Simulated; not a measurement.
**The self-interstitial Ga_i (6-fold void) in AlGaN2 (P3m1) at charge +3**

Aim: the structure, spin and electronic states of Ga_i (6-fold void) in AlGaN2 (P3m1) with charge +3. The model is a cell of 72 host atoms with 1 Ga put in.

Calculated with an electronic-structure code; plane-wave PAW DFT, PBEsol; relaxation and single points of a defect supercell at fixed charge in a uniform background.

## (1) The starting structure

The cell holds 73 atoms: 18 Al, 19 Ga and 36 N. Cell: a = 9.440 Å, b = 9.440 Å, c = 10.193 Å, α = 90.0°, β = 90.0°, γ = 120.0°. It derives from AlGaN2 (space group P3m1). Nearest the centre at fractional (0.209, 0.271, 0.152): Ga73 at 0.00 Å, N3 at 1.86 Å, N11 at 1.86 Å, Al37 at 1.86 Å, Ga2 at 1.86 Å, Ga10 at 1.86 Å, N36 at 1.93 Å, N51 at 2.80 Å. The cell carries charge +3.

Coordinates:

```xyz
73
Lattice="9.4401 0.0000 0.0000 -4.7200 8.1753 0.0000 0.0000 0.0000 10.1926" Properties=species:S:1:pos:R:3 pbc="T T T"
Al    0.0000    0.0000    5.0939
Ga    1.5733    0.9084    2.5339
N     1.5733    0.9084    0.5736
N     0.0000    0.0000    3.1959
Al    0.0000    0.0000   10.1902
Ga    1.5733    0.9084    7.6302
N     1.5733    0.9084    5.6700
N     0.0000    0.0000    8.2923
Al   -1.5733    2.7251    5.0939
Ga    0.0000    3.6335    2.5339
N     0.0000    3.6335    0.5736
N    -1.5733    2.7251    3.1959
Al   -1.5733    2.7251   10.1902
Ga    0.0000    3.6335    7.6302
N     0.0000    3.6335    5.6700
N    -1.5733    2.7251    8.2923
Al   -3.1467    5.4502    5.0939
Ga   -1.5733    6.3586    2.5339
N    -1.5733    6.3586    0.5736
N    -3.1467    5.4502    3.1959
Al   -3.1467    5.4502   10.1902
Ga   -1.5733    6.3586    7.6302
N    -1.5733    6.3586    5.6700
N    -3.1467    5.4502    8.2923
Al    3.1467    0.0000    5.0939
Ga    4.7200    0.9084    2.5339
N     4.7200    0.9084    0.5736
N     3.1467    0.0000    3.1959
Al    3.1467    0.0000   10.1902
Ga    4.7200    0.9084    7.6302
N     4.7200    0.9084    5.6700
N     3.1467    0.0000    8.2923
Al    1.5733    2.7251    5.0939
Ga    3.1467    3.6335    2.5339
N     3.1467    3.6335    0.5736
N     1.5733    2.7251    3.1959
Al    1.5733    2.7251   10.1902
Ga    3.1467    3.6335    7.6302
N     3.1467    3.6335    5.6700
N     1.5733    2.7251    8.2923
Al    0.0000    5.4502    5.0939
Ga    1.5733    6.3586    2.5339
N     1.5733    6.3586    0.5736
N     0.0000    5.4502    3.1959
Al    0.0000    5.4502   10.1902
Ga    1.5733    6.3586    7.6302
N     1.5733    6.3586    5.6700
N     0.0000    5.4502    8.2923
Al    6.2934    0.0000    5.0939
Ga    7.8667    0.9084    2.5339
N     7.8667    0.9084    0.5736
N     6.2934    0.0000    3.1959
Al    6.2934    0.0000   10.1902
Ga    7.8667    0.9084    7.6302
N     7.8667    0.9084    5.6700
N     6.2934    0.0000    8.2923
Al    4.7200    2.7251    5.0939
Ga    6.2934    3.6335    2.5339
N     6.2934    3.6335    0.5736
N     4.7200    2.7251    3.1959
Al    4.7200    2.7251   10.1902
Ga    6.2934    3.6335    7.6302
N     6.2934    3.6335    5.6700
N     4.7200    2.7251    8.2923
Al    3.1467    5.4502    5.0939
Ga    4.7200    6.3586    2.5339
N     4.7200    6.3586    0.5736
N     3.1467    5.4502    3.1959
Al    3.1467    5.4502   10.1902
Ga    4.7200    6.3586    7.6302
N     4.7200    6.3586    5.6700
N     3.1467    5.4502    8.2923
Ga    0.6945    2.2177    1.5518
```

The host's dielectric constants go in as inputs: (5.11, 5.11, 5.28) for the electrons alone, (9.11, 9.11, 10.27) with the ions, from a response run on this crystal (DFPT, PBEsol) at that run's own cell.

The cell's shortest repeat is 9.4 Å.

## (2) Geometry, PBEsol

Each atom starts 0.05 Å or so off its site in a random direction: a symmetric start keeps its symmetry, and would miss off-centre moves and Jahn–Teller distortions. Forces are taken at one point at (¼, ¼, ¼). The cell holds 3 electrons fewer than the neutral one, with a uniform background that keeps it neutral on the whole.

Contents of qp3.relax/input.yaml:

```yaml
crystal:
  lattice:
    - [3.14668549, 0.0, 0.0]
    - [-1.57334275, 2.72510957, 0.0]
    - [0.0, 0.0, 5.09631801]
  atoms:
    - { symbol: Al, position: [0.0, 0.0, 0.99952902] }
    - { symbol: Ga, position: [0.66666667, 0.33333333, 0.4972043] }
    - { symbol: "N", position: [0.66666667, 0.33333333, 0.11255905] }
    - { symbol: "N", position: [0.0, 0.0, 0.62710764] }
  supercell: [3, 3, 2]
  defects:
    - { interstitial: { symbol: Ga, position: [0.209209, 0.271271, 0.152244] } }
total_charge: 3
basis:
  ecutwfc: 420
  xc_grid: 2
hamiltonian:
  xc: pbesol
kpoints:
  mp_grid: { grid: [1, 1, 1], shift: [0.25, 0.25, 0.25] }
scf:
  occupations: { method: fixed }
  max_iter: 60
output:
  forces: true
  charged_corrections: { epsilon: [5.11, 5.11, 5.28], static_epsilon: [9.11, 9.11, 10.27] }
relax:
  f_tol: 0.02
  max_steps: 80
  random_displacement: { amplitude: 0.05, seed: 7775 }
checkpoint:
  write: "../qp3.relax.run"
  compress: false
  write_wavefunctions: true
  write_every: 100000
```

Launch:

```console
dft run input.yaml --threads 4 --pin off --max-ram 7536MiB --backend cpu --events-out ev --progress --plain --runs-dir out
```

Numbers of over 12 decimals in the logs are rounded to 6 here.

Log:

```text
[... repeated set-up lines and file paths are left out, and long positions are rounded to six places ...]
Engine: dft, aarch64-unknown-linux-gnu
Pseudopotentials: kind: paw
Pseudopotential: Al, paw, valence charge 3, recommended cutoff 420 eV (normal), Al.paw
Pseudopotential: Ga, paw, valence charge 13, recommended cutoff 420 eV (normal), Ga.paw
Pseudopotential: N, paw, valence charge 5, recommended cutoff 420 eV (normal), N.paw
Functional definition: PBEsol
  exchange = pbesol_x
  correlation = pbesol_c
Crystal: 73 atoms, lattice volume = 786.622 Å³
Basis set: ecut = 420 eV, 15335 PW (Γ), exchange–correlation on 128×128×144 points (8 copies of the dense FFT grid, shifted against one another)
Bands: 312, of which v1, the nominal top of the filled ones, is band 239 counted from 1 (238 counted from 0)
Symmetry: 1 space group operations
k-points: 1
Non-local potential: Al, projectors of the file, l = 0: 2, l = 1: 2, l = 2: 1
Non-local potential: Ga, projectors of the file, l = 0: 2, l = 1: 2, l = 2: 3, l = 3: 1
Non-local potential: N, projectors of the file, l = 0: 2, l = 1: 2, l = 2: 1
PAW form: soft (Blöchl's): semilocal exchange-correlation on the pseudo side does not see the compensation charge
PAW frozen core: Al, regenerated for the run's functional, and the local potential with it (the file was generated under x = pbe(κ = 0.804, μ = 0.219515), c = pbe(β = 0.066725))
PAW frozen core: Ga, regenerated for the run's functional, and the local potential with it (the file was generated under x = pbe(κ = 0.804, μ = 0.219515), c = pbe(β = 0.066725))
PAW frozen core: N, regenerated for the run's functional, and the local potential with it (the file was generated under x = pbe(κ = 0.804, μ = 0.219515), c = pbe(β = 0.066725))
PAW one-centre angular grid: Al, 110 points (default); XC on 64 Gauss nodes
PAW one-centre angular grid: Ga, 590 points (default); XC on 64 Gauss nodes
PAW one-centre angular grid: N, 110 points (default); XC on 64 Gauss nodes
Initial density: superposition of atomic densities (neutral atoms scaled as one to the charged cell's electrons: chi_scale 0, normalization atom), corrected by the library's trained network
Initial wavefunctions: pseudopotential atomic-orbital guess
Functional: x = pbesol(κ = 0.804, μ = 0.123457), c = pbesol(β = 0.046)
SCF iter   1: F=—  HF=-94277.306050 eV  |F-HF|=—  |Δ(HF+E_count)|=         —  Δρ=2.30e-2  dr2=5.34e0  ethr=1.77e-3  ⟨swp⟩=5.0  Hψ=1030  notcnv=0  defer=71
preconditioner: auto → Resta (q_TF=auto, 2.511 Å⁻¹)  ε∞=4.2  [insulator: Δε(μ)=1.691 eV  Ē_g=16.181 eV  n_scr=212 (ndim 8)  ℏωp=28.9 eV  f_vac=0.000  ε∞_Penn≈4.2]
SCF iter   2: F=—  HF=-94275.718780 eV  |F-HF|=—  |Δ(HF+E_count)|=    1.59e0  Δρ=7.97e-3  dr2=8.43e-1  ethr=1.12e-3  ⟨swp⟩=3.0  Hψ=518  notcnv=0  defer=71
SCF iter   3: F=—  HF=-94275.378545 eV  |F-HF|=—  |Δ(HF+E_count)|=   3.40e-1  Δρ=3.76e-3  dr2=1.64e-1  ethr=1.76e-4  ⟨swp⟩=3.0  Hψ=487  notcnv=0  defer=71
SCF iter   4: F=—  HF=-94275.325635 eV  |F-HF|=—  |Δ(HF+E_count)|=   5.29e-2  Δρ=1.39e-3  dr2=1.65e-2  ethr=3.43e-5  ⟨swp⟩=3.0  Hψ=560  notcnv=0  defer=71
SCF iter   5: F=—  HF=-94275.326474 eV  |F-HF|=—  |Δ(HF+E_count)|=   8.39e-4  Δρ=6.17e-4  dr2=2.84e-3  ethr=3.45e-6  ⟨swp⟩=2.0  Hψ=484  notcnv=0  defer=71
SCF iter   6: F=—  HF=-94275.325333 eV  |F-HF|=—  |Δ(HF+E_count)|=   1.14e-3  Δρ=1.63e-4  dr2=3.10e-4  ethr=5.95e-7  ⟨swp⟩=2.0  Hψ=484  notcnv=0  defer=71
SCF iter   7: F=—  HF=-94275.325299 eV  |F-HF|=—  |Δ(HF+E_count)|=   3.35e-5  Δρ=7.54e-5  dr2=4.88e-5  ethr=6.49e-8  ⟨swp⟩=2.0  Hψ=482  notcnv=0  defer=71
SCF iter   8: F=-94275.325293 eV  HF=-94275.325297 eV  |F-HF|=3.76e-6  |Δ(HF+E_count)|=   2.24e-6  Δρ=3.36e-5  dr2=9.59e-6  ethr=2.09e-9  ⟨swp⟩=4.0  Hψ=1033  notcnv=0
SCF 1 converged in 8 iterations: F = -94275.325293 eV  dr2 = 9.59e-6
  greatest PAW one-centre occupation: 0.997 electrons in one spin orbital (limit 2), on the Ga atom at site 72 (counted from 0), in its partial waves of l = 2
relax step   1: F+E_penalty+E_count = -94275.32529330 eV  Δ(F+E_penalty+E_count) = +0.000e0 eV  max|allowed force component| = 1.283e1 eV/Å  Δτ_max = 0.0000 Å  (8 SCF iters, dr2 threshold 1.00e-5 eV, accepted)
[... the SCF cycles and remarks between the steps are left out from here to the last step ...]
relax step   2: F+E_penalty+E_count = -94283.61818263 eV  Δ(F+E_penalty+E_count) = -8.293e0 eV  max|allowed force component| = 4.559e0 eV/Å  Δτ_max = 0.1999 Å  (7 SCF iters, dr2 threshold 1.00e-4 eV, accepted)
relax step   3: F+E_penalty+E_count = -94286.84991960 eV  Δ(F+E_penalty+E_count) = -3.232e0 eV  max|allowed force component| = 1.765e0 eV/Å  Δτ_max = 0.1953 Å  (7 SCF iters, dr2 threshold 1.00e-4 eV, accepted)
relax step   4: F+E_penalty+E_count = -94287.42041931 eV  Δ(F+E_penalty+E_count) = -5.705e-1 eV  max|allowed force component| = 1.116e0 eV/Å  Δτ_max = 0.2000 Å  (6 SCF iters, dr2 threshold 1.00e-4 eV, accepted)
relax step   5: F+E_penalty+E_count = -94287.71159147 eV  Δ(F+E_penalty+E_count) = -2.912e-1 eV  max|allowed force component| = 4.935e-1 eV/Å  Δτ_max = 0.2000 Å  (6 SCF iters, dr2 threshold 1.00e-4 eV, accepted)
relax step   6: F+E_penalty+E_count = -94287.80247081 eV  Δ(F+E_penalty+E_count) = -9.088e-2 eV  max|allowed force component| = 9.570e-2 eV/Å  Δτ_max = 0.1918 Å  (6 SCF iters, dr2 threshold 4.76e-5 eV, accepted)
relax step   7: F+E_penalty+E_count = -94287.80612407 eV  Δ(F+E_penalty+E_count) = -3.653e-3 eV  max|allowed force component| = 3.298e-2 eV/Å  Δτ_max = 0.0106 Å  (6 SCF iters, dr2 threshold 5.72e-7 eV, accepted)
relax step   8: F+E_penalty+E_count = -94287.80555036 eV  Δ(F+E_penalty+E_count) = +5.737e-4 eV  max|allowed force component| = 4.955e-2 eV/Å  Δτ_max = 0.0074 Å  (6 SCF iters, rejected (line search))
SCF iter   1: F=—  HF=-94287.806948 eV  |F-HF|=—  |Δ(HF+E_count)|=         —  Δρ=5.09e-4  dr2=1.15e-3  ethr=2.38e-6  ⟨swp⟩=4.0  Hψ=625  notcnv=0  defer=71
SCF iter   2: F=—  HF=-94287.806635 eV  |F-HF|=—  |Δ(HF+E_count)|=   3.12e-4  Δρ=2.64e-4  dr2=3.40e-4  ethr=2.40e-7  ⟨swp⟩=1.0  Hψ=320  notcnv=0  defer=69
SCF iter   3: F=—  HF=-94287.806527 eV  |F-HF|=—  |Δ(HF+E_count)|=   1.08e-4  Δρ=4.68e-5  dr2=1.57e-5  ethr=7.11e-8  ⟨swp⟩=2.0  Hψ=475  notcnv=0  defer=69
SCF iter   4: F=—  HF=-94287.806496 eV  |F-HF|=—  |Δ(HF+E_count)|=   3.07e-5  Δρ=2.03e-5  dr2=2.87e-6  ethr=3.28e-9  ⟨swp⟩=2.0  Hψ=482  notcnv=0  defer=69
SCF iter   5: F=—  HF=-94287.806496 eV  |F-HF|=—  |Δ(HF+E_count)|=   4.10e-7  Δρ=8.39e-6  dr2=5.22e-7  ethr=6.01e-10  ⟨swp⟩=2.0  Hψ=350  notcnv=0  defer=69
SCF iter   6: F=-94287.806496 eV  HF=-94287.806496 eV  |F-HF|=2.60e-8  |Δ(HF+E_count)|=   8.11e-8  Δρ=2.26e-6  dr2=4.05e-8  ethr=2.09e-11  ⟨swp⟩=4.0  Hψ=901  notcnv=0
SCF 9 converged in 6 iterations: F = -94287.806496 eV  dr2 = 4.05e-8
relax step   9: F+E_penalty+E_count = -94287.80649576 eV  Δ(F+E_penalty+E_count) = -3.717e-4 eV  max|allowed force component| = 1.124e-2 eV/Å  Δτ_max = 0.0025 Å  (6 SCF iters, accepted)
NSCF: frozen V_eff on 1 k-points
the band table was solved once a step of the walk had ended and its energy, with any forces and stress, was formed, with the checks that follow a solve (1355 applications of the Hamiltonian). They found nothing against the state; [...]
SCF converged after 6 iterations
Free energy (F): -94287.806496 eV
Harris-Foulkes:  -94287.806496 eV  (|F-HF|=2.60e-8)
Internal energy: -94287.806496 eV  (E = F + TS)
E sigma→0 (E₀):  -94287.806496 eV
Fermi energy:    8.485284 eV
--- Per-component energies (eV) ---
  E_band       = 29.023430
  E_kinetic    = 7378.751953
  E_local      = -48230.311734  (includes V_loc(G=0)·N_el)
  E_nonlocal   = 9984.977879
  E_hartree    = 21982.676110
  E_xc         = -4155.889039
  E_vxc        = -4371.910801  (∫ρ·V_xc dr)
  E_paw        = -49714.528277  (= ΣΔE_a)
  E_vpaw       = -8697.841668  (= ΣTr[D̂ρ^β])
  E_aug_tail   = 0.002007  (compensation charges beyond the density's cutoff)
  E_ewald      = -31551.238033
  E_core_change = 17.752639  (= ΣΔE_core)
  E_smearing   = -0.000000  (= −TS)
  E_closure    = -0.000000  (closes the sum)
  E_deformation_potential = 53.999196  (in the stress; not in F)
  Σ components = -94287.806496   (vs F -94287.806496, Δ=0.00e0)
--- Forces (eV/Å), atoms counted from 1 ---
  atom   1  Al     0.00079794    -0.00014630     0.00061180
  atom   2  Ga    -0.00936626     0.00696184    -0.00163198
  atom   3  N     -0.00683499     0.00309626     0.00278567
  [... 1 atom left out ...]
  atom   5  Al     0.00043562    -0.00210063    -0.00263761
  [... 4 atoms left out ...]
  atom  10  Ga     0.00069879    -0.01124084    -0.00141224
  atom  11  N      0.00020051    -0.00627246     0.00172148
  [... 1 atom left out ...]
  atom  13  Al    -0.00211178     0.00139941    -0.00136917
  [... 22 atoms left out ...]
  atom  36  N     -0.00443832    -0.00288952    -0.00155648
  atom  37  Al     0.00201086     0.00108896     0.00014498
  [... 13 atoms left out ...]
  atom  51  N     -0.00049019    -0.00063506    -0.00110629
  [... 21 atoms left out ...]
  atom  73  Ga     0.00454941     0.00241633     0.00313159
  max |Σ_I F_I| component: 1.66e-4 eV/Å
--- Charged-cell corrections in eV (Makov–Payne, q = +3.000 e, ε = [9.110, 9.110, 10.270]) ---
  F (periodic)     = -94287.806496  (uncorrected; the corrections below are reported, never added to it)
  E_corr1          = +2.112095  (monopole, q²α_M/2ε̄L, of the cell on which ε is isotropic)
  F Makov-Payne    = -94285.694401  (F + E_corr1; no measured alignment; for a localised charge, not one spread in a band: unchecked)
  no potential alignment in this run, which stands beside a crystal: run the host's input off dft write-host-input, and read the two finished runs by dft place-levels (neither reads a slab, a wire or a sheet, whose cell leaves a vacuum)
--- Band table (eV) ---
  k-point 0: bands = ["-7.3103", "-7.0629", "-7.0538", "-6.9658", [... 304 left out ...] "17.8642", "17.9412", "17.9549", "18.0815"]
--- Relaxed structure (9 steps of the walk, 8 accepted, 0 SCFs on fresh bases) ---
  F+E_penalty+E_count = -94287.80649576 eV   max|allowed force component| = 1.124e-2 eV/Å
  atoms:
    - { symbol: Al, position: [0.000906, -0.000985, 0.502748] }
    - { symbol: Ga, position: [0.234310, 0.101050, 0.273175] }
    - { symbol: N, position: [0.219728, 0.115688, 0.056999] }
    [... 1 atom left out ...]
    - { symbol: Al, position: [-0.006910, -0.016842, 0.984471] }
    [... 4 atoms left out ...]
    - { symbol: Ga, position: [0.234064, 0.466305, 0.272251] }
    - { symbol: N, position: [0.219756, 0.435569, 0.057472] }
    [... 1 atom left out ...]
    - { symbol: Al, position: [-0.006505, 0.341914, 0.984825] }
    [... 22 atoms left out ...]
    - { symbol: N, position: [0.332228, 0.332788, 0.310645] }
    - { symbol: Al, position: [0.352219, 0.342297, 0.984478] }
    [... 13 atoms left out ...]
    - { symbol: N, position: [0.899850, 0.115645, 0.057444] }
    [... 21 atoms left out ...]
    - { symbol: Ga, position: [0.113229, 0.222058, 0.142961] }
```

It took 1.9 min on 4 threads of Arm Neoverse V1, shared host; peak memory 1.7 GiB; 7.2 min of CPU time.

Relaxation path:

```
step  energy less that of the first step (eV)  largest force component (eV/Å)
   1                                   0.0000                         12.8254
   2                                  -8.2929                          4.5592
   3                                 -11.5246                          1.7654
   4                                 -12.0951                          1.1164
   5                                 -12.3863                          0.4935
   6                                 -12.4772                          0.0957
   7                                 -12.4808                          0.0330
   8                                 -12.4803                          0.0495
   9                                 -12.4812                          0.0112
```

Relaxation step 8 was tried and not accepted.

The atoms that moved most (Å, from the sites as typed, ahead of the random displacement, the mean shift of all atoms taken out):

```
atom      dx      dy      dz  length
Ga73  -0.678  -0.400  -0.092   0.793
 Ga2   0.157  -0.080   0.253   0.309
Ga10   0.004   0.181   0.244   0.304
Ga50  -0.145  -0.078   0.244   0.295
Al37   0.132   0.076  -0.153   0.216
 Al5   0.010  -0.135  -0.153   0.205
Al13  -0.106   0.073  -0.150   0.197
 N44   0.010   0.116   0.061   0.132
```

The largest force component ends at 0.0112 eV/Å, within the tolerance of 0.02 eV/Å. The energy fell by 12.48 eV, counted from the randomly displaced start.

Neighbours of Ga73 at the end:

```
atom  distance (Å)
  N3         1.948
 N51         1.950
 N11         1.951
 Ga2         2.383
Ga50         2.392
Ga10         2.392
  N4         2.475
 N36         2.475
 N12         2.491
 Al5         2.535
Al37         2.535
```

(Part 1 of 2 ends here.)

[Logs are printed without paths, hosts, clocks, repeated set-up lines and the standing remarks that a program may print on its own settings, such as how far it seeks lower states.]

[Hosts, paths, dates, database ids (printed as entryN), source tags and the programs' standing remarks are cut or masked in the printed files.]

[A defect's name tells the site on which it was built; relaxed atoms can leave that site.]

[For some hosts the program warned that the k-mesh of the response run may be too coarse for force constants and the static dielectric constant; such warnings are not shown here.]
